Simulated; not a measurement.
**Formation energy and levels of the hydrogen interstitial H_i (antibonding, by P) in BP (F-43m)**

Aim: at which Fermi levels does H_i (antibonding, by P) in BP (F-43m) change its charge? The model is a cell of 54 host atoms with 1 H put in.

Method: place-levels on HSE06 runs: charge-transition levels and formation energies with image-charge correction and potential alignment at the atomic sites; PAW set soft_1.

In doubt: a hybrid run on one k-point (in some of the runs), which bears on gaps, levels and energies.

## (1) Set-up

The cell holds 55 atoms: 27 B, 27 P and 1 H. Its edges and angles: a = 9.623 Å, b = 9.623 Å, c = 9.623 Å, α = 60.0°, β = 60.0°, γ = 60.0°. It derives from BP (space group F-43m). Nearest the centre at fractional (0.189, 0.523, 0.523): H55 at 0.00 Å, P10 at 1.43 Å, B17 at 2.01 Å, B29 at 2.01 Å, B33 at 2.01 Å, P46 at 2.20 Å, P8 at 2.20 Å, P4 at 2.20 Å.

Structure file:

```xyz
55
Lattice="0.0000 6.8046 6.8046 6.8046 0.0000 6.8046 6.8046 6.8046 0.0000" Properties=species:S:1:pos:R:3 pbc="T T T"
B     0.0000    0.0000    0.0000
P     3.4023    3.4023    3.4023
B     2.2682    2.2682    0.0000
P     5.6705    5.6705    3.4023
B     4.5364    4.5364    0.0000
P     7.9386    7.9386    3.4023
B     2.2682    0.0000    2.2682
P     5.6705    3.4023    5.6705
B     4.5364    2.2682    2.2682
P     7.9386    5.6705    5.6705
B     6.8046    4.5364    2.2682
P    10.2068    7.9386    5.6705
B     4.5364    0.0000    4.5364
P     7.9386    3.4023    7.9386
B     6.8046    2.2682    4.5364
P    10.2068    5.6705    7.9386
B     9.0727    4.5364    4.5364
P    12.4750    7.9386    7.9386
B     0.0000    2.2682    2.2682
P     3.4023    5.6705    5.6705
B     2.2682    4.5364    2.2682
P     5.6705    7.9386    5.6705
B     4.5364    6.8046    2.2682
P     7.9386   10.2068    5.6705
B     2.2682    2.2682    4.5364
P     5.6705    5.6705    7.9386
B     4.5364    4.5364    4.5364
P     7.9386    7.9386    7.9386
B     6.8046    6.8046    4.5364
P    10.2068   10.2068    7.9386
B     4.5364    2.2682    6.8046
P     7.9386    5.6705   10.2068
B     6.8046    4.5364    6.8046
P    10.2068    7.9386   10.2068
B     9.0727    6.8046    6.8046
P    12.4750   10.2068   10.2068
B     0.0000    4.5364    4.5364
P     3.4023    7.9386    7.9386
B     2.2682    6.8046    4.5364
P     5.6705   10.2068    7.9386
B     4.5364    9.0727    4.5364
P     7.9386   12.4750    7.9386
B     2.2682    4.5364    6.8046
P     5.6705    7.9386   10.2068
B     4.5364    6.8046    6.8046
P     7.9386   10.2068   10.2068
B     6.8046    9.0727    6.8046
P    10.2068   12.4750   10.2068
B     4.5364    4.5364    9.0727
P     7.9386    7.9386   12.4750
B     6.8046    6.8046    9.0727
P    10.2068   10.2068   12.4750
B     9.0727    9.0727    9.0727
P    12.4750   12.4750   12.4750
H     7.1123    4.8441    4.8441
```

Screening for the image-charge correction: ε∞ = 9.31, ε0 = 9.42, computed on the host (DFPT, PBEsol, on the r2SCAN cell), and a cell off the functional's own equilibrium shifts the ionic part.

The cell's shortest repeat is 9.6 Å.

## (2) What was run first

A transition level is the Fermi level at which two charge states cost the same, so each charge needs its own total energy, at its own relaxed structure.

Each atom starts 0.05 Å or so off its site in a random direction: a symmetric start keeps its symmetry, and would miss off-centre moves and Jahn–Teller distortions. Forces are taken on a 2×2×2 shifted mesh. The cell holds 1 electron more than the neutral one, with a uniform background that keeps it neutral on the whole.

One state's input; the others differ in charge, spin, start and seed, and in occupations where the table says so.

The input, qm1.relax/input.yaml:

```yaml
crystal:
  lattice:
    - [0.0, 2.26818541, 2.26818541]
    - [2.26818541, 0.0, 2.26818541]
    - [2.26818541, 2.26818541, 0.0]
  atoms:
    - { symbol: B, position: [0.0, 0.0, 0.0] }
    - { symbol: P, position: [0.75, 0.75, 0.75] }
  supercell: [3, 3, 3]
  defects:
    - { interstitial: { symbol: H, position: [0.189277, 0.522611, 0.522611] } }
total_charge: -1
basis:
  ecutwfc: 500
  xc_grid: 2
hamiltonian:
  xc: r2scan
  pseudopotentials: { kind: paw, paw: { folder: soft_1 } }
kpoints:
  mp_grid: { grid: [2, 2, 2], shift: [0.5, 0.5, 0.5] }
scf:
  occupations: { method: fixed }
  max_iter: 80
output:
  forces: true
  charged_corrections:
    epsilon: 9.31
    static_epsilon: 9.42
    defect_position: [0.189277, 0.522611, 0.522611]
relax:
  f_tol: 0.02
  max_steps: 60
  random_displacement: { amplitude: 0.05, seed: 8336 }
checkpoint:
  write: "../qm1.relax.run"
  compress: false
  write_wavefunctions: true
  write_every: 100000
```

The run is started by

```bash
> dft run input.yaml --threads 4 --pin off --max-ram 14131MiB --backend cpu --events-out ev --progress --plain --runs-dir out
```

Exact exchange opens the gap and lessens the self-interaction that spreads bound carriers; this run is a single point that starts from the saved hybrid relaxation.

The run of this state that the levels use, under HSE06:

The input, qm1.hyb/input.yaml:

```yaml
crystal:
  checkpoint: "../qm1.hrelax.run"
  host: checkpoint
total_charge: -1
basis:
  ecutwfc: 420
  xc_grid: 2
hamiltonian:
  xc: hse06
  pseudopotentials: { kind: paw, paw: { folder: soft_1 } }
kpoints:
  mp_grid: { grid: [2, 2, 2], shift: [0.5, 0.5, 0.5] }
scf:
  occupations: { method: fixed }
  max_iter: 80
output:
  forces: true
  charged_corrections:
    epsilon: 9.31
    static_epsilon: 9.42
    defect_position: [0.189277, 0.522611, 0.522611]
  eigenvalues: true
  eigenstates: { localisation: true }
  populations: true
checkpoint:
  read: "../qm1.hrelax.run"
  write: "../qm1.hyb.run"
  compress: false
  write_wavefunctions: false
  write_every: 100000
```

Relaxations under r2SCAN at a 2×2×2 shifted mesh; times on 4 threads of Arm Neoverse V2, shared host:

```
charge  moment (μB)  occupations    outcome  steps  largest displacement against the far atoms (Å)     time
    −1            0        fixed  converged      6                                            0.54  2.1 min
     0            1        fixed  converged      7                                            0.51    6 min
    +1            0        fixed  converged     13                                            1.01  3.9 min
```

Relaxations under HSE06 at one point at (¼, ¼, ¼); times on 4 threads of Arm Neoverse V2, shared host:

```
charge  moment (μB)  occupations    outcome  steps  largest displacement against the far atoms (Å)     time
    −1            0        fixed  converged      4                                            0.60  3.1 min
     0            1        fixed  converged      3                                            0.52  5.4 min
    +1            0        fixed  converged      5                                            0.94  3.8 min
```

Single points under HSE06 at a 2×2×2 shifted mesh; times on 4 threads of Arm Neoverse V2, shared host:

```
charge  moment (μB)  occupations    outcome     time
    −1            0        fixed  converged  2.9 min
     0            1        fixed  converged  9.6 min
    +1            0        fixed  converged  5.6 min
```

Distances (Å) from H55 to the nearest atoms after relaxation with HSE06:

```
charge  moment (μB)      1.      2.      3.      4.      5.      6.
    −1            0  P 1.90  P 1.90  P 1.90  P 1.98  B 2.24  B 2.24
     0            1  P 1.94  P 1.97  P 1.97  P 1.97  B 2.28  B 2.28
    +1            0  B 1.26  P 1.52  P 2.06  B 2.43  B 2.47  P 2.72
```

## (3) Levels against the band edges, HSE06

A charged cell interacts with its images and the background, and its potential has another zero than the host's. place-levels removes the first by a point-charge model, screened by the static dielectric constant since the ions have relaxed around the charge, and the second by comparing potentials at atoms far from the defect.

The host is a run of the defect-free crystal in the same cutoffs, grids and k-points, so that basis and sampling errors cancel in part in the differences. The host is run in a cell of 2 atoms on a matching mesh. Its band edges are searched through the zone by a band path, so the gap is smaller than, or equal to, that on the mesh. Chemical potentials are energies per atom of H (H2 molecule), run with the same functional and cutoff.

The input, levels.hyb.yaml:

```yaml
host:
  run: host.hyb.run
states: [qm1.hyb.run, q0_M1.hyb.run, qp1.hyb.run]
geometry_from:
  qm1.hyb.run: qm1.hrelax.run
  q0_M1.hyb.run: q0_M1.hrelax.run
  qp1.hyb.run: qp1.hrelax.run
  host.hyb.run: host.hrelax.run
chemical_potentials:
  H:
    energy: -15.897342
    dataset: "<sha256 of the dataset>"
```

The run is started by

```bash
> dft place-levels levels.hyb.yaml -- --threads 4 --pin off --max-ram 14131MiB
```

Numbers of over 12 decimals in the logs are rounded to 6 here.

Output:

```text
[... repeated set-up lines and file paths are left out, and long positions are rounded to six places ...]
(+1/0) 1.112 eV above the valence edge, 0.754 eV under the conduction edge; not on the lower envelope
(0/-1) 0.987 eV above the valence edge, 0.880 eV under the conduction edge; not on the lower envelope
(+1/-1) 1.050 eV above the valence edge, 0.817 eV under the conduction edge: charges between them are lowest nowhere
formation energy of charge +1: +1.877 eV with the Fermi level at the valence edge
formation energy of charge 0: +2.990 eV with the Fermi level at the valence edge
formation energy of charge -1: +3.977 eV with the Fermi level at the valence edge
  edges by hse06, gap 1.866 eV; the host is sampled to repeats of 19.25 Å
  the defect's cells are sampled to repeats of 19.25 Å, like sampling
  charge +1: -24677.5740 eV with its correction of +0.291 eV, at epsilon 9.42, aligned at sites: +0.0330 eV, mean over 15 atomic sites at or beyond 4.81 Å from the defect at [0.1893, 0.5226, 0.5226], with -0.001585 for the charge's moments and without [...]
  charge 0: +0.000 eV for its dipole among its images, +0.000 omitted
  charge -1: -24657.6015 eV with its correction of +0.216 eV, at epsilon 9.42, aligned at sites: +0.0417 eV, mean over 15 atomic sites at or beyond 4.81 Å from the defect at [0.1893, 0.5226, 0.5226], with +0.000000 for the charge's moments and without [...]
  of the host: (host) hybrid's levels can ripple along a path where its exchange mesh is coarse, and an extremum then takes the crest, of which none of its warnings tells: converge the edges in the exchange mesh (kpoints.mp_grid)
  of states[2] (qp1.hyb.run): how wide its charge is, is not read beside other atoms or cores, and a band state would take no correction. [...]
  of states[1] (q0_M1.hyb.run): stability_check_not_made; of the run under geometry_from: it set out from the moments of a save, which an earlier run chose (saved_moments_taken); of the run under geometry_from: stability_check_not_made
  of states[0] (qm1.hyb.run): how wide its charge is, is not read beside other atoms or cores, and a band state would take no correction. [...]
```

The job ended after 0.16 s (4 threads of Arm Neoverse V2, shared host).

Levels between the charges placed, in eV above the valence top:

```
       gap (eV)  (+1/0)  (0/−1)
HSE06      1.87    1.11    0.99
```

Corrections by state:

```
charge  moment (μB)  image terms and alignment (eV)  band filling (eV)  ε used  over the lowest of its charge, as the program ranks them, band filling apart (eV)
    +1          0.0                           0.291                  -    9.42                                                                              0.000
     0          1.0                           0.000                  -       -                                                                              0.000
    −1          0.0                           0.216                  -    9.42                                                                              0.000
```

From the program's caveats on the states, each cut to its opening words:

- charge +1, −1: how wide its charge is, is not read beside other atoms or cores, and a band state would take no correction
- charge 0 (1 μB): flagged: stability check not made
- charge −1: its alignment with the host at atomic sites is doubtful: the mean over the far sites moves by +0.0596 eV from their farther parts to their nearer, more than [...]
- charge −1: the host's ions (past the first shell or, of a walk that freed a part, those that it held) aren't shown at rest: they stand up to 0.049 Å off their sites, 3.76 [...]

Chemical potentials of the elements' reference phases, run alike. Formation energy by charge state (elemental references; gap 1.87 eV):

```
charge  at valence top (eV)  at conduction bottom (eV)  correction included (eV)
    +1                 1.88                       3.74                      0.29
     0                 2.99                       2.99                      0.00
    −1                 3.98                       2.11                      0.22
```

Fermi level (eV), lowest formation energy (eV) and a bar from the least value:
```
     0.00       1.88 
     0.17       2.05 #####
     0.34       2.22 ##########
     0.51       2.39 ###############
     0.68       2.56 ####################
     0.85       2.72 #########################
     1.02       2.90 ##############################
     1.19       2.79 ###########################
     1.36       2.62 ######################
     1.53       2.45 #################
     1.70       2.28 ############
     1.87       2.11 #######
```

The lowest state changes at 1.05 eV (+1/−1) above the valence top. The step +1/−1 skips a computed charge state: negative-U behaviour.

## (4) Outcome

```yaml
gap_of_the_host: 1.87 eV (HSE06)
level_plus_1_over_0: 1.11 eV above the valence top, not a change between lowest states
level_0_minus_1: 0.99 eV above the valence top, not a change between lowest states
level_plus_1_minus_1: 1.05 eV above the valence top
lowest_of_the_charges_placed_just_above_the_valence_top_0p02_ev: +1
lowest_of_the_charges_placed_just_below_the_conduction_bottom_0p02_ev: −1
lowest_formation_energy_at_mid_gap_of_the_charges_run_elemental_references: 2.81 eV
```

In words: Of the charges placed (−1, 0 and +1), the lowest changes at 1.05 eV (+1/−1) above the valence top, in a gap of 1.87 eV. (+1/−1) passes over charge 0, which lies 0.06 eV above the two there; a lower structure or spin state of it, if missed, would change that. Charges above +1 and below −1 were not placed, so these runs say nothing of levels that involve them. States placed: +1 at 0 μB; 0 at 1 μB; −1 at 0 μB. Other spin states or structures, where not listed, weren't placed. At charge +1 the atom put in ends up to 0.9 Å from its starting place, so the name tells the start alone and the levels can join different sites. H is taken at its element; compounds, which aren't counted here, bound the chemical potentials and would shift these formation energies. The program doubts the alignment of potentials for at least one state, a sign that the cell is small. Keep in mind: force components of up to 0.37 eV/Å remain in a run at the final settings.

[Logs are printed without paths, hosts, clocks, repeated set-up lines and the standing remarks that a program may print on its own settings, such as how far it seeks lower states.]

[Hosts, paths, dates, database ids (printed as entryN), source tags and the programs' standing remarks are cut or masked in the printed files.]

[Where a table of states has a column of steps, it counts the stored structures, which are thinned; the runs took as many ionic steps or more.]

[A defect's name tells the site on which it was built; relaxed atoms can leave that site.]

[For some hosts the program warned that the k-mesh of the response run may be too coarse for force constants and the static dielectric constant; such warnings are not shown here.]
